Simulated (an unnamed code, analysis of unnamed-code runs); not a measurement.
# V_C (0) in a 60-atom cell of MgB2C2 (Pnnm), part 2 of 2

Aim: the structure, spin and electronic states of V_C in MgB2C2 (Pnnm) with charge 0. The model is a cell of 60 host atoms with 1 C taken out.

unnamed code; plane-wave PAW DFT, PBEsol; relaxation and single points of a defect supercell.

So far: The structure; Relaxing the atoms, PBEsol.

### Step 3. Single point

Level of this step: plane-wave PAW DFT, PBEsol; single point of a neutral defect supercell on the structure relaxed with PBEsol; PAW set soft_1 (unnamed code).

This run also reports how far each state near the gap is spread, and the spin density at the nuclei.

q0_M2.point/input.yaml reads:

```yaml
crystal:
  checkpoint: "../q0_M2.relax_smeared.run"
  host: checkpoint
basis:
  ecutwfc: 420
  xc_grid: 2
hamiltonian:
  xc: pbesol
  pseudopotentials: { kind: paw, paw: { folder: soft_1 }, xc_functional: pbe }
kpoints:
  mp_grid: { grid: [1, 1, 1] }
magnetization:
  spin_polarized: true
  initial_magnetization: 2
  spin_locking: { lock_magnetization: hard }
scf:
  occupations: { method: fermi_dirac, width: 0.01 }
  max_iter: 60
output:
  forces: true
  eigenvalues: true
  charged_corrections:
    epsilon: [10.49, 6.47, 9.36]
    static_epsilon: [15.97, 10.3, 13.23]
    defect_position: [0.502565, 0.718251, 0.5]
  eigenstates: { localisation: true }
  populations: true
  efg: {}
  band_densities: [{ bands: [v1, v1] }, { bands: [c1, c1] }]
  write_density: true
  write_potential: true
  volumetric_format: npy
checkpoint:
  read: "../q0_M2.relax_smeared.run"
  write: "../q0_M2.point.run"
  compress: false
  write_wavefunctions: false
  write_every: 100000
```

Run with:

```bash
dft run input.yaml --threads 4 --pin off --max-ram 7536MiB --backend cpu --events-out ev --progress --plain --runs-dir out
```

Numbers of over 12 decimals in the logs are rounded to 6 here.

Log:

```text
[...]
crystal.checkpoint: the structure is that of <dir>, a `relax` run, at its step 9: its result, under pbesol at a charge of 0 e; 59 atoms read, 0 with a starting moment; crystal.structure_sha256 for this input is
[...]
Crystal: 59 atoms, lattice volume = 549.435 Å³
Basis set: ecut = 420 eV, 10723 PW (Γ), exchange–correlation on 120×120×120 points (8 copies of the dense FFT grid, shifted against one another)
Bands: 202, of which v1, the nominal top of the filled ones, is band 142 counted from 1 (141 counted from 0)
Symmetry: 1 space group operations
[...]
k-points: 1
[...]
Stability of the state it starts from, as read at its close in the collinear treatment: not read negative (Ritz values of 1 − χ₀K, real part plus size of imaginary part, from 1.1 to 1.9, by its mixing steps under no symmetry); [...]
Starting moments: Σ|m| = 2 μB on 59 of 59 sites; this step starts from the density that it was given
[...]
SCF iter   1: F=—  HF=-32287.320437 eV  |F-HF|=—  |Δ(HF+E_count)|=         —  Δρ=3.61e-7 (↑3.55e-7 ↓3.61e-7)  dr2=4.33e-9  dr2_m=4.13e-11  M=2.000 μB ∫|m|=2.198 μB  β_m=0.30  ethr=4.78e-12  ⟨swp⟩=4.0  Hψ=964  notcnv=0
[...]
SCF iter   2: F=-32287.320437 eV  HF=-32287.320437 eV  |F-HF|=4.51e-10  |Δ(HF+E_count)|=  1.38e-10  Δρ=2.69e-7 (↑2.56e-7 ↓2.69e-7)  dr2=1.70e-9  dr2_m=2.82e-11  M=2.000 μB ∫|m|=2.198 μB  ethr=1.52e-12  ⟨swp⟩=6.0  Hψ=1552  notcnv=0
SCF 1 converged in 2 iterations: F = -32287.320437 eV  dr2 = 1.70e-9
[...]
SCF converged after 2 iterations
[...]
Magnetization: 2.0000 μB (143.0000 up, 141.0000 down)
Absolute magnetization: 2.2011 μB (∫|ρ↑−ρ↓|, with the PAW one-centre terms)
[...]
Per-site moments (μB) at R_I (Å): [(0.010422, 0.956187), (0.00581112, 0.949406), (0.00614867, 0.957809), [... 56 left out ...]
Free energy (F): -32287.320437 eV
[...]
Internal energy: -32287.320429 eV  (E = F + TS)
E sigma→0 (E₀):  -32287.320433 eV
Entropy (-TS):   -0.000008 eV (-0.000 meV/atom)
Fermi energy:    8.972320 (↑ 9.218141, ↓ 8.215045) eV
[...]
--- Forces (eV/Å), atoms counted from 1 ---
  atom   1  Mg    -0.00073958     0.00162766     0.00139912
  atom   2  Mg     0.00046865     0.00020160     0.00204334
  [... 19 atoms left out ...]
  atom  22  Mg    -0.00005106     0.00146073     0.00021350
  [... 1 atom left out ...]
  atom  24  Mg     0.00085465    -0.00296742    -0.00255571
  [... 3 atoms left out ...]
  atom  28  B      0.00100623     0.00162382     0.00023771
  atom  29  B     -0.00297944     0.00297299    -0.00133181
  [... 8 atoms left out ...]
  atom  38  C      0.00000724    -0.00221898    -0.00038633
  atom  39  C      0.00145915    -0.00000324     0.00067148
  [... 3 atoms left out ...]
  atom  43  Mg     0.00116471    -0.00274919     0.00212824
  [... 4 atoms left out ...]
  atom  48  B     -0.00307616     0.00123395     0.00187122
  [... 9 atoms left out ...]
  atom  58  C      0.00000113    -0.00179878     0.00002300
  atom  59  C      0.00054260    -0.00057572    -0.00024899
  max |Σ_I F_I| component: 2.36e-5 eV/Å
--- PAW observables at the nuclei: V_zz in 10²¹ V/m², potentials from the cell's mean, atoms counted from 1 ---
  [... 42 lines on atoms farther from the defect left out ...]
  atom  22  Mg V_zz =    +0.697091   η = 0.5106   by run symmetry: allowed
            electrostatic potential = -1101.748763 V   contact ρ = 7792.559523 e/Å³   contact ρ_s (e/Å³): all electrons +0.156480, valence +0.165900
  [... 2 lines on atoms farther from the defect left out ...]
  atom  24  Mg V_zz =    -0.528963   η = 0.7415   by run symmetry: allowed
[...]
atom  28  B  V_zz =    -2.542292   η = 0.5752   by run symmetry: allowed
[...]
atom  29  B  V_zz =    -2.995097   η = 0.2069   by run symmetry: allowed
[...]
atom  38  C  V_zz =    +2.789662   η = 0.3975   by run symmetry: allowed
[...]
atom  39  C  V_zz =    +3.074159   η = 0.3450   by run symmetry: allowed
[...]
atom  43  Mg V_zz =    -0.528859   η = 0.7457   by run symmetry: allowed
[...]
atom  48  B  V_zz =    -2.993939   η = 0.2041   by run symmetry: allowed
[...]
atom  58  C  V_zz =    +2.790305   η = 0.3971   by run symmetry: allowed
[...]
atom  59  C  V_zz =    +3.073579   η = 0.3448   by run symmetry: allowed
[...]
--- Band table (eV) ---
[...]
--- Löwdin populations: 59 sites ---
  site symbol       q [e]    m [muB]
     0     Mg      8.3224     0.0089
     1     Mg      8.3176     0.0027
  [... 19 atoms left out ...]
    21     Mg      8.3595     0.0119
  [... 1 atom left out ...]
    23     Mg      8.3590     0.0314
  [... 3 atoms left out ...]
    27      B      3.4036     0.2729
    28      B      3.2726     0.1593
  [... 8 atoms left out ...]
    37      C      4.5749     0.0048
    38      C      4.5637    -0.0033
  [... 3 atoms left out ...]
    42     Mg      8.3590     0.0314
  [... 4 atoms left out ...]
    47      B      3.2729     0.1582
  [... 9 atoms left out ...]
    57      C      4.5749     0.0049
    58      C      4.5638    -0.0032
  spilling = 0.005379 (of n_electrons = 284.000000)
--- Band densities, each state counted as filled ---
  window                                       electrons  max residual (eV)  cut levels
  bands: [v1, v1]                    1.000000 + 1.000000             9.0e-6           0
  bands: [c1, c1]                    1.000000 + 1.000000             5.1e-6           0
```

Run time: 7.8 s. Hardware: 4 threads of Arm Neoverse V2, shared host; peak memory 0.88 GiB; 29 s of CPU time.

States next to the filling edge at the first k-point, on the run's own zero (eigenstates.tsv). The participation number counts the atoms that a state is spread over, of 59; bands count from 0.

```csv
spin,band,energy (eV),occupation,participation,largest share on,share
down,135,6.757,1.00,22.5,C13,0.09
down,136,6.792,1.00,22.3,C13,0.08
down,137,6.898,1.00,20.2,C16,0.08
down,138,7.054,1.00,24.1,C34,0.13
down,139,7.586,1.00,42.3,C17,0.04
down,140,7.599,1.00,23.2,C36,0.05
down,141,8.829,0.00,26.9,B28,0.12
down,142,9.292,0.00,46.9,B29,0.05
down,143,9.436,0.00,32.5,B49,0.05
down,144,9.668,0.00,23.7,B9,0.12
down,145,10.400,0.00,30.5,B45,0.06
up,137,6.863,1.00,20.4,C16,0.08
up,138,7.002,1.00,23.6,C34,0.13
up,139,7.510,1.00,43.3,C17,0.04
up,140,7.580,1.00,23.2,C36,0.05
up,141,8.517,1.00,26.2,B28,0.12
up,142,9.116,1.00,43.2,B29,0.05
up,143,9.320,0.00,32.1,B48,0.05
up,144,9.539,0.00,25.1,B9,0.12
up,145,10.295,0.00,30.1,B6,0.06
up,146,10.302,0.00,30.6,B26,0.07
up,147,10.346,0.00,53.8,C33,0.03
```

Under PBEsol at the zone centre alone, the highest filled state is spin up, spread over 43 of 59 atoms, and the lowest empty one, 0.29 eV below it, is spin down, spread over 27 of 59 atoms.

Valence electrons by atom (Löwdin), nearest atoms first, with the excess over far atoms of the same element, which can also hold differences between inequivalent host sites (the log counts sites from 0):

```csv
atom,distance from the centre (Å),electrons,excess
B28,1.58,3.404,0.223
B48,1.72,3.273,0.092
B29,1.72,3.273,0.092
Mg22,2.29,8.359,0.038
Mg24,2.34,8.359,0.038
Mg43,2.34,8.359,0.038
C38,2.68,4.575,-0.026
C58,2.68,4.575,-0.026
```

The largest moments in the atoms' spheres: B28 0.06, B29 0.03, B48 0.03, B12 0.03, Mg24 0.02, Mg43 0.02 μB.

Isotropic hyperfine couplings from the contact spin densities (Fermi contact term with core polarisation, no dipolar part), the largest:

```csv
atom,isotope,distance from the centre (Å),contact spin density (e/Å³),A (MHz)
B28,11B,1.58,0.232,24.7
B29,11B,1.72,0.165,17.5
B48,11B,1.72,0.163,17.3
Mg43,25Mg,2.34,0.702,-14.2
Mg24,25Mg,2.34,0.701,-14.2
C34,13C,3.81,0.0997,8.3
Mg21,25Mg,3.84,0.340,-6.9
Mg40,25Mg,4.77,0.330,-6.7
Mg1,25Mg,4.77,0.329,-6.7
Mg4,25Mg,4.57,0.287,-5.8
```

Spin density in the ab plane at fractional z = 0.500, through the centre, with atoms of Mg and B and C within 0.45 Å of it.

Values in units of 1e-2 e/Å³, 13 rows by 16 columns, each cell a mean:
```
 0.2  0.5  0.8  1.0  0.3  0.0  0.0  0.3 -0.2  0.3  0.3  0.3  1.0  1.2  0.4  0.1
 0.2  0.0  0.1  0.0  0.1  0.2  0.3  0.8  1.5  1.8  1.5  1.2  1.6  2.2  1.9  1.6
 0.9  0.1  0.0  0.1  0.4  0.7  0.7  0.6  1.7  2.8  2.6  1.7  1.1  1.1  1.2  1.9
 1.5  0.5  0.0  0.1  0.4  0.8  0.8  0.1  0.4  2.5  4.3  3.1  1.2  0.3  0.0  0.0
 0.6  0.3  0.0  0.0  0.4  1.0  1.4  1.1  0.9  2.5  6.5  7.2  2.5  0.4  0.0  0.2
 0.2  0.1  0.0  0.1  0.7  1.4  2.3  3.0  3.6  5.2  7.4  4.6  2.5  0.4  0.0  0.2
 0.1  0.0  0.0  0.2  1.4  2.0  1.7  2.4  3.3  4.1  5.0  3.6  1.0  0.2  0.0  0.1
 0.2  0.1  0.1  0.6  1.5  1.7  0.6  0.4  0.6  1.0  1.1  0.7  0.3  0.1  0.0  0.3
 0.9  0.2  0.1  0.4  1.4  2.8  3.0  3.4  0.7 -0.1  0.0  0.1  0.1  0.1  0.1  0.8
 2.2  1.1  0.5  0.4  0.3  0.3  0.2  0.5  1.2  0.0  0.0  0.0  0.1  0.1  0.0  0.6
 2.1  1.1  1.9  1.6  0.5  0.1  0.1  0.5  1.6  0.5  0.0  0.0  0.0  0.1  0.4  1.7
 1.1  0.4  1.0  2.2  0.8  0.3  0.2  0.4  0.6  0.3  0.0  0.0  0.1  0.3  0.5  0.9
 0.9  1.1  2.3  2.4  0.3  0.1  0.1  0.2  0.3  0.1  0.0  0.2  1.0  1.0  0.6  0.7
```
Columns run along a (8.5 Å), rows up along b (8.5 Å). Atoms in or near the plane, at fractional coordinates: Mg at (0.00, 0.51), Mg at (0.51, 0.98), B at (0.31, 0.43), B at (0.81, 0.92), B at (0.19, 0.08), B at (0.69, 0.57), C at (0.01, 0.23), C at (0.49, 0.28), C at (0.00, 0.78).

Electrostatic potential energy in the ab plane at fractional z = 0.500, through the centre, with atoms of Mg and B and C within 0.45 Å of it. With pseudopotentials it is smooth inside the atoms' cores, unlike the true potential.

Ten even steps from '_' (-53 eV) to '@' (12 eV), each cell a mean:
```
@@@@@@@@@@%%%%@@@@%%**..____==%%%%##----++%%@@@@
@@@@@@@@@@@@@@@@@@@@%%++....++%%%%##------**%%@@
%%@@@@@@@@@@@@@@@@@@@@%%##**##%%@@%%**----**%%%%
++%%@@@@@@@@@@@@@@@@@@@@@@%%%%@@@@@@%%##**##**--
__==%%@@@@@@@@@@@@@@@@@@@@@@@@@@@@@@@@@@@@%%++__
__::##@@@@@@@@@@@@@@@@@@@@@@@@@@@@@@@@@@@@@@##::
==++%%@@@@@@@@@@@@@@@@@@@@@@@@@@@@@@@@@@@@@@@@##
%%%%@@@@@@@@@@@@@@@@@@@@@@@@@@%%%%@@@@@@@@@@@@@@
%%@@@@@@@@@@@@@@@@@@@@@@@@@@%%++==**%%@@@@%%%%%%
**%%@@@@@@@@@@@@@@@@@@@@@@@@%%--::--**%%%%%%++==
__==%%@@@@@@@@@@@@@@@@@@@@@@%%++--::==%%%%##::__
__..**%%@@%%**##%%@@@@@@@@@@@@%%++==**%%@@%%--__
__..++%%%%##----++%%@@@@@@@@@@@@%%%%%%@@@@%%**..
====##%%@@##------**@@@@@@@@@@@@@@@@@@@@@@@@%%##
%%%%%%@@@@%%**----**%%%%@@@@@@@@@@@@@@@@@@@@@@%%
%%@@@@@@@@@@%%##**##++==**%%@@@@@@@@@@@@@@@@@@%%
**%%@@@@@@@@@@@@@@%%==__..++@@@@@@@@@@@@@@@@##++
..==%%@@@@@@@@@@@@@@**..__--%%@@@@@@@@@@@@@@**::
__..**@@@@@@@@@@@@@@%%++--==%%@@@@@@@@@@@@@@##::
::--**%%%%@@@@@@@@@@@@@@%%%%@@@@@@@@@@@@@@@@@@**
######++==**%%@@@@@@@@@@@@@@@@@@@@@@@@@@@@@@@@@@
@@@@##==----**%%@@%%######%%@@@@@@@@@@@@@@@@@@@@
@@@@%%++--::++%%@@%%++::::**%%@@@@@@@@@@@@@@@@@@
@@@@@@%%**==**%%@@%%==____..##%%@@%%####%%@@@@@@
```
Columns run along a (8.5 Å; values clipped at the 3rd and 97th percentile), rows up along b (8.5 Å). Atoms in or near the plane, at fractional coordinates: Mg at (0.00, 0.51), Mg at (0.51, 0.98), B at (0.31, 0.43), B at (0.81, 0.92), B at (0.19, 0.08), B at (0.69, 0.57), C at (0.01, 0.23), C at (0.49, 0.28), C at (0.00, 0.78).

Valence density in the ab plane at fractional z = 0.500, through the centre, with atoms of Mg and B and C within 0.45 Å of it. It is the smooth field of the valence electrons, not physical close to the nuclei.

Ten steps, logarithmic in the rise over the least value, from '_' (0 e/Å³) to '@' (24 e/Å³), each cell a mean:
```
________..........__::##@@%%--....::::::::......
..__________....______--****--....::::::::::::..
::..____________________..::..____..::::--------
--::..______________________________....::--====
==--::________________________________....::====
====::..__________________________________..--==
----::..____________________..____________....--
::::::..__________________..........________....
......____________________....::::....________..
::..______________________..::::::::::..____::==
%%==____........__________....::::::::::....++%%
@@##::....::::::....______......::::::::....++@@
%%##::....::::::::......______............__::**
==--..__..::::::::::::....__________....______..
..________....::------::::..______________......
::..________....::--====--::..____________..::::
--::..________....--======--..____________..----
==--::..________..::--======::..__________..--==
====--::..________..::--==--::..__________..::==
======--::..________..::::::::..____________..--
::------::....________........______________....
..::::--::::::..______......__________________..
......::::::::....__--**++::____........________
____....::::::::....==%%@@##......::::::....____
```
Columns run along a (8.5 Å), rows up along b (8.5 Å). Atoms in or near the plane, at fractional coordinates: Mg at (0.00, 0.51), Mg at (0.51, 0.98), B at (0.31, 0.43), B at (0.81, 0.92), B at (0.19, 0.08), B at (0.69, 0.57), C at (0.01, 0.23), C at (0.49, 0.28), C at (0.00, 0.78).

From the caveats of place-levels on the PBEsol run of this state at the zone centre alone, each cut to its opening words:

- charge 0 (2 μB): its only k-point is the zone centre, where a defect's energies can be off by tenths of an eV or more
- charge 0 (2 μB): its alignment with the host at atomic sites is doubtful: the mean over the far sites moves by -0.1220 eV from their farther parts to their nearer, more than [...]
- charge 0 (2 μB): the far atoms show a dipole or second moment of the defect's charge, for which the correction takes or leaves out 0.089 eV: further moments aren't read, and [...]
- charge 0 (2 μB): its moments are held at its close (magnetization.spin_locking), by a field of 0.144 eV a Bohr magneton, and its energy and levels are of the state that this [...]

### Step 4. Summary of results

* charge: 0
* total moment: 2.00 μB, locked in the input
* energy over the lowest state of this charge, uncorrected: 0.58 eV
* energy gained in the first finished relaxation of this state as set up: 2.02 eV, from the randomly displaced start
* largest displacement from the ideal sites: 0.14 Å
* atoms nearest to the centre: B 1.58, B 1.72, B 1.72, Mg 2.29, Mg 2.34, Mg 2.34 Å
* highest filled state at the first k-point: spin up, spread over 43 of 59 atoms
* lowest empty state at the first k-point: 0.29 eV below it, spin down, spread over 27 of 59 atoms

What this shows: At charge 0 the cell relaxes by 2.02 eV from its start (a figure that depends in part on that start) in its first finished relaxation; after the last one (PBEsol) atoms stand up to 0.14 Å from the ideal sites; at the first k-point the highest filled state is spread over 43 of 59 atoms and the lowest empty one lies 0.29 eV below it. place-levels (PBEsol) holds charge 0 at 0 μB (lowest) and 2 μB (0.58 eV over the lowest), and puts (+1/0) at 0.51 eV above the valence top, with a gap of 1.25 eV. Another run of this charge, with another spin or start, lies 0.58 eV lower under PBEsol at the zone centre alone, so this is not the ground state. The energy fell by 2.024 eV from the randomly displaced start; against the sites as typed, B29 ends farthest off, by 0.14 Å. Under PBEsol the spin or a carrier reads as spread out; as far as it is, those hyperfine couplings shrink as the cell grows and aren't those of a centre alone. Limits: sampling at the zone centre alone can move energies of charged and open-shell states by tenths of an eV or more in cells of this size; the images are only 8.3 Å apart; PBEsol makes the gap too small and tends to spread out bound carriers.

[Logs are printed without paths, hosts, clocks, repeated set-up lines and the standing remarks that a program may print on its own settings, such as how far it seeks lower states.]

[Hosts, paths, dates, database ids (printed as entryN), source tags and the programs' standing remarks are cut or masked in the printed files.]

[A defect's name tells the site on which it was built; relaxed atoms can leave that site.]

[For some hosts the program warned that the k-mesh of the response run may be too coarse for force constants and the static dielectric constant; such warnings are not shown here.]
